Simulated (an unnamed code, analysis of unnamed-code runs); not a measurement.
# Na-H pair in ZnO: local vibrational mode, HSE06

How near does this set-up come to the measured local vibrational mode? Subject: Na-H pair in ZnO. Set-up: HSE06, 72-site cell, PBE lattice, 420 eV, k: the zone centre alone, relaxed with the hybrid, anharmonic cut along the mode. The model is a cell of 72 host atoms with Na put on another atom's site and H put in between. The frequencies come from force constants among the defect atom and its neighbours, with the masses of the isotopes named. Exact exchange opens the gap, stiffens bonds and lessens the self-interaction error, at many times the cost.

**The experiment.** O-H stretch, 1H: 3304 cm⁻¹ at 9 K, by FTIR absorption (“Critical increase in Na-doping facilitates acceptor band movements that yields ~180 meV shallow hole conduction in ZnO bulk crystals”, 2017, pmc:5341155). The calculation is set beside it at the end.

Calculated with the unnamed code; plane-wave PAW DFT, HSE06; relaxation of all atoms of a defect supercell.

### 1. Starting point

The cell holds 73 atoms: 35 Zn, 36 O, 1 Na and 1 H. Its edges and angles: a = 9.839 Å, b = 9.839 Å, c = 10.587 Å, α = 90.0°, β = 90.0°, γ = 120.0°. It derives from ZnO (space group P6_3mc). Nearest the centre at fractional (0.556, 0.444, 0.642): O39 at 0.50 Å, H73 at 1.51 Å, Na38 at 1.51 Å, Zn61 at 2.21 Å, Zn29 at 2.21 Å, Zn37 at 2.21 Å, O60 at 2.86 Å, O28 at 2.86 Å.

The host's primitive cell comes from a first run (plane-wave PAW DFT, PBE; relaxation of the host's cell and atoms): vectors of 3.280, 3.280 and 5.293 Å. That is 12.33 Å³ an atom, 3.6 % over the diffraction cell's volume. The supercell is built on it.

### 2. Relaxation, charge 0

Every later number rests on the structure around the defect, so the atoms are relaxed at the host's lattice first.

relax/input.yaml reads:

```yaml
relax:
  f_tol: 0.01
  max_steps: 80
  random_displacement: { amplitude: 0.02, seed: 891 }
crystal:
  lattice:
    - [9.83855992, 0.0, 0.0]
    - [-4.91927996, 8.52044283, 0.0]
    - [0.0, 0.0, 10.58650209]
  atoms:
    - { symbol: Zn, position: [0.111111111, 0.222222222, 0.249983552] }
    - { symbol: Zn, position: [0.222222222, 0.111111111, -1.6448e-05] }
    - { symbol: O, position: [0.222222222, 0.111111111, 0.189521448] }
    - { symbol: O, position: [0.111111111, 0.222222222, 0.439521448] }
    - { symbol: Zn, position: [0.111111111, 0.222222222, 0.749983552] }
    - { symbol: Zn, position: [0.222222222, 0.111111111, 0.499983552] }
    - { symbol: O, position: [0.222222222, 0.111111111, 0.689521448] }
    - { symbol: O, position: [0.111111111, 0.222222222, 0.939521448] }
    - { symbol: Zn, position: [0.111111111, 0.555555556, 0.249983552] }
    - { symbol: Zn, position: [0.222222222, 0.444444444, -1.6448e-05] }
    - { symbol: O, position: [0.222222222, 0.444444444, 0.189521448] }
    - { symbol: O, position: [0.111111111, 0.555555556, 0.439521448] }
    - { symbol: Zn, position: [0.111111111, 0.555555556, 0.749983552] }
    - { symbol: Zn, position: [0.222222222, 0.444444444, 0.499983552] }
    - { symbol: O, position: [0.222222222, 0.444444444, 0.689521448] }
    - { symbol: O, position: [0.111111111, 0.555555556, 0.939521448] }
    - { symbol: Zn, position: [0.111111111, 0.888888889, 0.249983552] }
    - { symbol: Zn, position: [0.222222222, 0.777777778, -1.6448e-05] }
    - { symbol: O, position: [0.222222222, 0.777777778, 0.189521448] }
    - { symbol: O, position: [0.111111111, 0.888888889, 0.439521448] }
    - { symbol: Zn, position: [0.111111111, 0.888888889, 0.749983552] }
    - { symbol: Zn, position: [0.222222222, 0.777777778, 0.499983552] }
    - { symbol: O, position: [0.222222222, 0.777777778, 0.689521448] }
    - { symbol: O, position: [0.111111111, 0.888888889, 0.939521448] }
    - { symbol: Zn, position: [0.444444444, 0.222222222, 0.249983552] }
    - { symbol: Zn, position: [0.555555556, 0.111111111, -1.6448e-05] }
    - { symbol: O, position: [0.555555556, 0.111111111, 0.189521448] }
    - { symbol: O, position: [0.444444444, 0.222222222, 0.439521448] }
    - { symbol: Zn, position: [0.444444444, 0.222222222, 0.749983552] }
    - { symbol: Zn, position: [0.555555556, 0.111111111, 0.499983552] }
    - { symbol: O, position: [0.555555556, 0.111111111, 0.689521448] }
    - { symbol: O, position: [0.444444444, 0.222222222, 0.939521448] }
    - { symbol: Zn, position: [0.444444444, 0.555555556, 0.249983552] }
    - { symbol: Zn, position: [0.555555556, 0.444444444, -1.6448e-05] }
    - { symbol: O, position: [0.555555556, 0.444444444, 0.189521448] }
    - { symbol: O, position: [0.444444444, 0.555555556, 0.439521448] }
    - { symbol: Zn, position: [0.444444444, 0.555555556, 0.749983552] }
    - { symbol: Na, position: [0.555555556, 0.444444444, 0.499983552] }
    - { symbol: O, position: [0.555555556, 0.444444444, 0.689521448] }
    - { symbol: O, position: [0.444444444, 0.555555556, 0.939521448] }
    - { symbol: Zn, position: [0.444444444, 0.888888889, 0.249983552] }
    - { symbol: Zn, position: [0.555555556, 0.777777778, -1.6448e-05] }
    - { symbol: O, position: [0.555555556, 0.777777778, 0.189521448] }
    - { symbol: O, position: [0.444444444, 0.888888889, 0.439521448] }
    - { symbol: Zn, position: [0.444444444, 0.888888889, 0.749983552] }
    - { symbol: Zn, position: [0.555555556, 0.777777778, 0.499983552] }
    - { symbol: O, position: [0.555555556, 0.777777778, 0.689521448] }
    - { symbol: O, position: [0.444444444, 0.888888889, 0.939521448] }
    - { symbol: Zn, position: [0.777777778, 0.222222222, 0.249983552] }
    - { symbol: Zn, position: [0.888888889, 0.111111111, -1.6448e-05] }
    - { symbol: O, position: [0.888888889, 0.111111111, 0.189521448] }
    - { symbol: O, position: [0.777777778, 0.222222222, 0.439521448] }
    - { symbol: Zn, position: [0.777777778, 0.222222222, 0.749983552] }
    - { symbol: Zn, position: [0.888888889, 0.111111111, 0.499983552] }
    - { symbol: O, position: [0.888888889, 0.111111111, 0.689521448] }
    - { symbol: O, position: [0.777777778, 0.222222222, 0.939521448] }
    - { symbol: Zn, position: [0.777777778, 0.555555556, 0.249983552] }
    - { symbol: Zn, position: [0.888888889, 0.444444444, -1.6448e-05] }
    - { symbol: O, position: [0.888888889, 0.444444444, 0.189521448] }
    - { symbol: O, position: [0.777777778, 0.555555556, 0.439521448] }
    - { symbol: Zn, position: [0.777777778, 0.555555556, 0.749983552] }
    - { symbol: Zn, position: [0.888888889, 0.444444444, 0.499983552] }
    - { symbol: O, position: [0.888888889, 0.444444444, 0.689521448] }
    - { symbol: O, position: [0.777777778, 0.555555556, 0.939521448] }
    - { symbol: Zn, position: [0.777777778, 0.888888889, 0.249983552] }
    - { symbol: Zn, position: [0.888888889, 0.777777778, -1.6448e-05] }
    - { symbol: O, position: [0.888888889, 0.777777778, 0.189521448] }
    - { symbol: O, position: [0.777777778, 0.888888889, 0.439521448] }
    - { symbol: Zn, position: [0.777777778, 0.888888889, 0.749983552] }
    - { symbol: Zn, position: [0.888888889, 0.777777778, 0.499983552] }
    - { symbol: O, position: [0.888888889, 0.777777778, 0.689521448] }
    - { symbol: O, position: [0.777777778, 0.888888889, 0.939521448] }
    - { symbol: H, position: [0.555555999, 0.444444001, 0.784609448] }
basis:
  ecutwfc: 420
  xc_grid: 2
hamiltonian:
  xc: hse06
kpoints:
  mp_grid: { grid: [1, 1, 1] }
scf:
  occupations: { method: fermi_dirac, width: 0.01 }
  max_iter: 120
output:
  forces: true
checkpoint:
  write: "../relax.run"
  compress: false
  write_wavefunctions: true
  write_every: 100000
```

Command:

```console
$ dft run input.yaml --threads 4 --pin off --max-ram 14131MiB --backend cpu --events-out ev --progress --plain --runs-dir out
```

Numbers of over 12 decimals in the logs are rounded to 6 here.

What it wrote:

```text
[... repeated set-up lines and file paths are left out, and long positions are rounded to six places ...]
exact exchange: scf.exx.singularity resolves to wigner_seitz, which cuts the screened interaction at the faces of the exchange supercell's Wigner-Seitz cell, so that each pair interacts once, at the shortest of its separations (the periodic images that this [...]
Engine: dft, aarch64-unknown-linux-gnu
Pseudopotentials: kind: paw
Pseudopotential: Zn, paw, valence charge 12, recommended cutoff 420 eV (normal), Zn.paw
Pseudopotential: O, paw, valence charge 6, recommended cutoff 420 eV (normal), O.paw
Pseudopotential: Na, paw, valence charge 9, recommended cutoff 420 eV (normal), Na.paw
Pseudopotential: H, paw, valence charge 1, recommended cutoff 420 eV (normal), H.paw
Functional definition: HSE06
  parameter a = 0.25
  parameter omega = 0.11/bohr
  exchange = pbe_x - a*pbe_x_sr(omega) + a*exact_x_sr(omega)
  correlation = pbe_c
Crystal: 73 atoms, lattice volume = 887.455 Å³
Basis set: ecut = 420 eV, 17351 PW (Γ), exchange–correlation on 144×144×144 points (8 copies of the dense FFT grid, shifted against one another)
Bands: 396, of which v1, the nominal top of the filled ones, is band 323 counted from 1 (322 counted from 0)
Symmetry: 1 space group operations
k-points: 1
Non-local potential: Zn, projectors of the file, l = 0: 2, l = 1: 2, l = 2: 3, l = 3: 1
Non-local potential: O, projectors of the file, l = 0: 2, l = 1: 2, l = 2: 1
Non-local potential: Na, projectors of the file, l = 0: 3, l = 1: 2, l = 2: 1
Non-local potential: H, projectors of the file, l = 0: 2, l = 1: 1
PAW form: soft (Blöchl's): semilocal exchange-correlation on the pseudo side does not see the compensation charge
PAW frozen core: Zn, regenerated for the run's functional, and the local potential with it (the file was generated under x = pbe(κ = 0.804, μ = 0.219515), c = pbe(β = 0.066725))
PAW frozen core: O, regenerated for the run's functional, and the local potential with it (the file was generated under x = pbe(κ = 0.804, μ = 0.219515), c = pbe(β = 0.066725))
PAW frozen core: Na, regenerated for the run's functional, and the local potential with it (the file was generated under x = pbe(κ = 0.804, μ = 0.219515), c = pbe(β = 0.066725))
PAW one-centre angular grid: Zn, 590 points (default); XC on 64 Gauss nodes
PAW one-centre angular grid: O, 110 points (default); XC on 96 Gauss nodes
PAW one-centre angular grid: Na, 110 points (default); XC on 96 Gauss nodes
PAW one-centre angular grid: H, 110 points (default); XC on 64 Gauss nodes
Initial density: superposition of atomic densities (neutral atoms: chi_scale 0, normalization atom), corrected by the library's trained network
Initial wavefunctions: pseudopotential atomic-orbital guess
Functional: x = pbe(κ = 0.804, μ = 0.219515), c = pbe(β = 0.066725), warm-up for x = pbe(κ = 0.804, μ = 0.219515) + 0.25 (exact − pbe) at short range (hse, ω = 0.207870 Å⁻¹), c = pbe(β = 0.066725); [...]
SCF iter   1: F=—  HF=-138105.769241 eV  |F-HF|=—  |Δ(HF+E_count)|=         —  Δρ=4.03e-3  dr2=1.09e-1  ethr=1.77e-3  ⟨swp⟩=9.0  Hψ=1849  notcnv=0
preconditioner: auto → none  [insulator: Δε(μ)=0.527 eV  Ē_g=12.568 eV  σ=0.010 eV  W_gap=1.00  n_scr=242 (ndim 8)  ℏωp=31.6 eV  f_vac=0.044  D(μ)=0.00/eV (n_scr^D=0)]
SCF iter   2: F=—  HF=-138105.751298 eV  |F-HF|=—  |Δ(HF+E_count)|=   1.79e-2  Δρ=2.38e-3  dr2=3.62e-2  ethr=1.68e-5  ⟨swp⟩=6.0  Hψ=1305  notcnv=0
SCF iter   3: F=—  HF=-138105.742070 eV  |F-HF|=—  |Δ(HF+E_count)|=   9.23e-3  Δρ=8.02e-4  dr2=3.63e-3  ethr=5.61e-6  ⟨swp⟩=5.0  Hψ=1105  notcnv=0
SCF iter   4: F=—  HF=-138105.743130 eV  |F-HF|=—  |Δ(HF+E_count)|=   1.06e-3  Δρ=5.10e-4  dr2=1.79e-3  ethr=5.62e-7  ⟨swp⟩=5.0  Hψ=1056  notcnv=0
iter 5 solved again at ethr=1.23e-8 eV; its pass at ethr=2.77e-7 eV (dr2=7.97e-5 eV) is discarded
SCF iter   5: F=—  HF=-138105.743526 eV  |F-HF|=—  |Δ(HF+E_count)|=   3.97e-4  Δρ=9.77e-5  dr2=7.55e-5  ethr=1.23e-8  ⟨swp⟩=3.0  Hψ=1740  notcnv=0
SCF iter   6: F=—  HF=-138105.743539 eV  |F-HF|=—  |Δ(HF+E_count)|=   1.26e-5  Δρ=4.62e-5  dr2=1.28e-5  ethr=1.17e-8  ⟨swp⟩=4.0  Hψ=771  notcnv=0
SCF iter   7: F=—  HF=-138105.743544 eV  |F-HF|=—  |Δ(HF+E_count)|=   4.98e-6  Δρ=2.11e-5  dr2=3.10e-6  ethr=1.98e-9  ⟨swp⟩=4.0  Hψ=942  notcnv=0
SCF iter   8: F=—  HF=-138105.743544 eV  |F-HF|=—  |Δ(HF+E_count)|=   3.59e-7  Δρ=5.92e-6  dr2=1.82e-7  ethr=4.80e-10  ⟨swp⟩=4.0  Hψ=916  notcnv=0
SCF iter   9: F=-138105.743545 eV  HF=-138105.743545 eV  |F-HF|=5.09e-8  |Δ(HF+E_count)|=   1.57e-7  Δρ=3.11e-6  dr2=4.47e-8  ethr=2.82e-11  ⟨swp⟩=4.0  Hψ=917  notcnv=0
SCF 1 converged in 9 iterations: F = -138105.743545 eV  dr2 = 4.47e-8
  greatest PAW one-centre occupation: 1.001 electrons in one spin orbital (limit 2), on the Na atom at site 37 (counted from 0), in its partial waves of l = 1
Initial density: handed on by an earlier stage of this run
Initial wavefunctions: those handed on with the density
Functional: x = pbe(κ = 0.804, μ = 0.219515) + 0.25 (exact − pbe) at short range (hse, ω = 0.207870 Å⁻¹), c = pbe(β = 0.066725); HSE06 as pw.x's `hse` composes it (authors' and Libxc's form: `xc: wpbeh`)
[...]
SCF iter   2: F=—  HF=-138100.681288 eV  |F-HF|=—  |Δ(HF+E_count)|=   8.43e-6  Δρ=6.70e-5  dr2=2.36e-5  ethr=2.57e-8  ⟨swp⟩=4.0  Hψ=1222  notcnv=0
SCF iter   3: F=—  HF=-138100.681286 eV  |F-HF|=—  |Δ(HF+E_count)|=   2.18e-6  Δρ=1.55e-5  dr2=3.54e-6  ethr=2.57e-9  ⟨swp⟩=3.0  Hψ=725  notcnv=0
SCF iter   4: F=—  HF=-138100.681311 eV  |F-HF|=—  |Δ(HF+E_count)|=   2.43e-5  Δρ=1.74e-5  dr2=2.67e-6  ethr=1.42e-10  ⟨swp⟩=4.0  Hψ=1324  notcnv=0
SCF iter   5: F=—  HF=-138100.681310 eV  |F-HF|=—  |Δ(HF+E_count)|=   6.66e-7  Δρ=5.22e-6  dr2=1.99e-7  ethr=1.42e-10  ⟨swp⟩=4.0  Hψ=899  notcnv=0
SCF iter   6: F=-138100.681310 eV  HF=-138100.681310 eV  |F-HF|=2.56e-9  |Δ(HF+E_count)|=   3.32e-8  Δρ=1.94e-6  dr2=5.90e-8  ethr=2.18e-11  ⟨swp⟩=4.0  Hψ=965  notcnv=0
SCF 3 converged in 6 iterations: F = -138100.681310 eV  dr2 = 5.90e-8
  Residual-converged pass: ⟨swp⟩=3.0  Hψ=730  notcnv=0  max |occ|·‖R‖ = 5.0e-6 eV (tolerance 5.4e-6 eV)  dr2=5.92e-8  dr2_onsite=1.60e-9  max |Δocc| = 0.0e0
hybrid outer 2: dexx = +2.300e-5 eV, tail = 3.19e-7 eV, Δε = 6.63e-3 eV (about 1.39e-4 eV left of the loop's levels), ΔF = 9.93e-3 eV/Å (tail 1.80e-3)
relax step   1: F+E_penalty+E_count = -138100.68130737 eV  Δ(F+E_penalty+E_count) = +0.000e0 eV  max|allowed force component| = 3.583e0 eV/Å  Δτ_max = 0.0000 Å  (22 SCF iters, accepted)
[...]
relax step   2: F+E_penalty+E_count = -138102.13480109 eV  Δ(F+E_penalty+E_count) = -1.453e0 eV  max|allowed force component| = 2.255e0 eV/Å  Δτ_max = 0.1511 Å  (13 SCF iters, dr2 threshold 1.00e-4 eV, accepted)
relax step   3: F+E_penalty+E_count = -138102.79723726 eV  Δ(F+E_penalty+E_count) = -6.624e-1 eV  max|allowed force component| = 3.270e-1 eV/Å  Δτ_max = 0.1964 Å  (12 SCF iters, dr2 threshold 1.00e-4 eV, accepted)
relax step   4: F+E_penalty+E_count = -138102.83033060 eV  Δ(F+E_penalty+E_count) = -3.309e-2 eV  max|allowed force component| = 4.520e-2 eV/Å  Δτ_max = 0.0317 Å  (13 SCF iters, dr2 threshold 6.68e-6 eV, accepted)
relax step   5: F+E_penalty+E_count = -138102.83291358 eV  Δ(F+E_penalty+E_count) = -2.583e-3 eV  max|allowed force component| = 2.662e-2 eV/Å  Δτ_max = 0.0106 Å  (17 SCF iters, dr2 threshold 1.28e-7 eV, accepted)
relax step   6: F+E_penalty+E_count = -138102.83299245 eV  Δ(F+E_penalty+E_count) = -7.887e-5 eV  max|allowed force component| = 9.544e-2 eV/Å  Δτ_max = 0.0140 Å  (17 SCF iters, accepted)
relax step   7: F+E_penalty+E_count = -138102.83343910 eV  Δ(F+E_penalty+E_count) = -4.466e-4 eV  max|allowed force component| = 5.553e-3 eV/Å  Δτ_max = 0.0096 Å  (14 SCF iters, dr2 threshold 3.16e-6 eV, accepted)
[...]
relax step   8: F+E_penalty+E_count = -138102.83343910 eV  Δ(F+E_penalty+E_count) = -2.910e-11 eV  max|allowed force component| = 5.664e-3 eV/Å  Δτ_max = 0.0000 Å  (4 SCF iters, accepted)
hybrid SCF converged: 2 outer / 4 inner (+0 warm-up), last move |dexx| = 4.42e-10 eV, tail = 4.40e-9 eV
Stability not checked: this state was not tested for a lower state beside it, because the functional holds exact exchange (a hybrid, or Hartree-Fock), whose exchange loop this test does not read (fock_operator; see scf.lower_state_search)
Free energy (F): -138102.833439 eV
Harris-Foulkes:  -138102.833439 eV  (|F-HF|=1.86e-9)
Internal energy: -138102.833439 eV  (E = F + TS)
E sigma→0 (E₀):  -138102.833439 eV
Fermi energy:    6.731788 eV
--- Per-component energies (eV) ---
  E_band       = -640.093873
  E_kinetic    = 11025.356298
  E_local      = -73271.892512  (includes V_loc(G=0)·N_el)
  E_nonlocal   = 23643.773513
  E_hartree    = 30217.289609
  E_xc         = -5936.093023
  E_vxc        = -4151.157877  (∫ρ·V_xc dr)
  E_exx        = -2210.264888  (= α·E_x^exact, valence–valence)
  E_paw        = -69523.779815  (= ΣΔE_a)
  E_vpaw       = -13900.296280  (= ΣTr[D̂ρ^β])
  E_aug_tail   = 0.073640  (compensation charges beyond the density's cutoff)
  E_ewald      = -52068.725930
  E_core_change = 21.429669  (= ΣΔE_core)
  E_smearing   = -0.000000  (= −TS)
  E_closure    = 0.000001  (closes the sum)
  Σ components = -138102.833439   (vs F -138102.833439, Δ=0.00e0)
--- Forces (eV/Å), atoms counted from 1 ---
  atom   1  Zn    -0.00008579    -0.00005363    -0.00019857
  atom   2  Zn    -0.00025129    -0.00002201     0.00012297
  [... 25 atoms left out ...]
  atom  28  O      0.00050934     0.00003287    -0.00025192
  atom  29  Zn    -0.00020645     0.00557242     0.00091682
  [... 1 atom left out ...]
  atom  31  O      0.00065632    -0.00083108     0.00057181
  [... 4 atoms left out ...]
  atom  36  O      0.00079971     0.00009228     0.00035837
  atom  37  Zn     0.00364287    -0.00241063    -0.00073341
  atom  38  Na     0.00076558    -0.00026484    -0.00294564
  atom  39  O      0.00001644    -0.00052217    -0.00453023
  [... 20 atoms left out ...]
  atom  60  O      0.00000979     0.00008131     0.00023471
  atom  61  Zn    -0.00566437    -0.00377893     0.00123156
  [... 11 atoms left out ...]
  atom  73  H     -0.00125702     0.00024419     0.00421924
  max |Σ_I F_I| component: 4.86e-4 eV/Å
--- Band table (eV) ---
  k-point 0: bands = ["-47.1863", "-17.4482", "-17.4024", "-17.4024", [... 352 left out ...] "15.0803", "15.0807", "15.1475", "15.1521"]
  guard bands above this table: 36 of the run's 396 bands. The solve was not asked for them (output.publish_guard_bands: true or output.eigenvalues: true publishes all)
--- Relaxed structure (8 steps of the walk, 8 accepted, 0 SCFs on fresh bases) ---
  F+E_penalty+E_count = -138102.83343910 eV   max|allowed force component| = 5.664e-3 eV/Å
  atoms:
    - { symbol: Zn, position: [0.110665, 0.222066, 0.249162] }
    - { symbol: Zn, position: [0.220589, 0.110695, 0.000109] }
    [... 25 atoms left out ...]
    - { symbol: O, position: [0.433889, 0.201781, 0.435701] }
    - { symbol: Zn, position: [0.431820, 0.197663, 0.752165] }
    [... 1 atom left out ...]
    - { symbol: O, position: [0.556327, 0.109856, 0.688051] }
    [... 4 atoms left out ...]
    - { symbol: O, position: [0.433870, 0.565568, 0.435688] }
    - { symbol: Zn, position: [0.431926, 0.567526, 0.752262] }
    - { symbol: Na, position: [0.555148, 0.444320, 0.503401] }
    - { symbol: O, position: [0.555240, 0.444314, 0.723430] }
    [... 20 atoms left out ...]
    - { symbol: O, position: [0.797687, 0.565579, 0.435692] }
    - { symbol: Zn, position: [0.801967, 0.567734, 0.752124] }
    [... 11 atoms left out ...]
    - { symbol: H, position: [0.555593, 0.444255, 0.814524] }
```

Wall time 21 min (4 threads of Arm Neoverse V1, shared host); peak memory 3.2 GiB; 79 min of CPU time.

The steps of the relaxation:

| step | energy less that of the first step (eV) | largest force component (eV/Å) |
| --- | --- | --- |
| 1 | 0.0000 | 3.5826 |
| 2 | -1.4535 | 2.2547 |
| 3 | -2.1159 | 0.3270 |
| 4 | -2.1490 | 0.0452 |
| 5 | -2.1516 | 0.0266 |
| 6 | -2.1517 | 0.0954 |
| 7 | -2.1521 | 0.0056 |
| 8 | -2.1521 | 0.0057 |

The atoms that moved most (Å, from the sites as typed, ahead of the random displacement, the mean shift of all atoms taken out):

| atom | dx | dy | dz | length |
| --- | --- | --- | --- | --- |
| O39 | 0.001 | 0.000 | 0.360 | 0.360 |
| H73 | 0.005 | 0.000 | 0.317 | 0.317 |
| Zn61 | 0.181 | 0.105 | 0.023 | 0.211 |
| Zn29 | 0.000 | -0.208 | 0.024 | 0.209 |
| Zn37 | -0.179 | 0.103 | 0.025 | 0.208 |
| O36 | -0.150 | 0.086 | -0.040 | 0.178 |
| O60 | 0.150 | 0.087 | -0.040 | 0.178 |
| O28 | 0.000 | -0.173 | -0.040 | 0.178 |

Neighbours of the ideal centre at the end:

| atom | distance (Å) |
| --- | --- |
| O39 | 0.859 |
| Na38 | 1.471 |
| H73 | 1.823 |
| Zn61 | 2.400 |
| Zn37 | 2.403 |
| Zn29 | 2.403 |
| O60 | 3.007 |
| O28 | 3.010 |
| O36 | 3.011 |

Neighbours of the added atoms: H73: O39 0.96, Zn34 2.11, Zn61 2.20 Å.

This step gave:

```yaml
free_energy: -138102.8334 eV
```

The relaxation ends 29 meV an atom lower than the displaced start, with a largest force component of 0.0057 eV/Å.

[end of part 1 of 2]

[Logs are printed without paths, hosts, clocks, repeated set-up lines and the standing remarks that a program may print on its own settings, such as how far it seeks lower states.]

[Hosts, paths, dates, database ids (printed as entryN), source tags and the programs' standing remarks are cut or masked in the printed files.]

[For some hosts the program warned that the k-mesh of the response run may be too coarse for force constants and the static dielectric constant; such warnings are not shown here.]
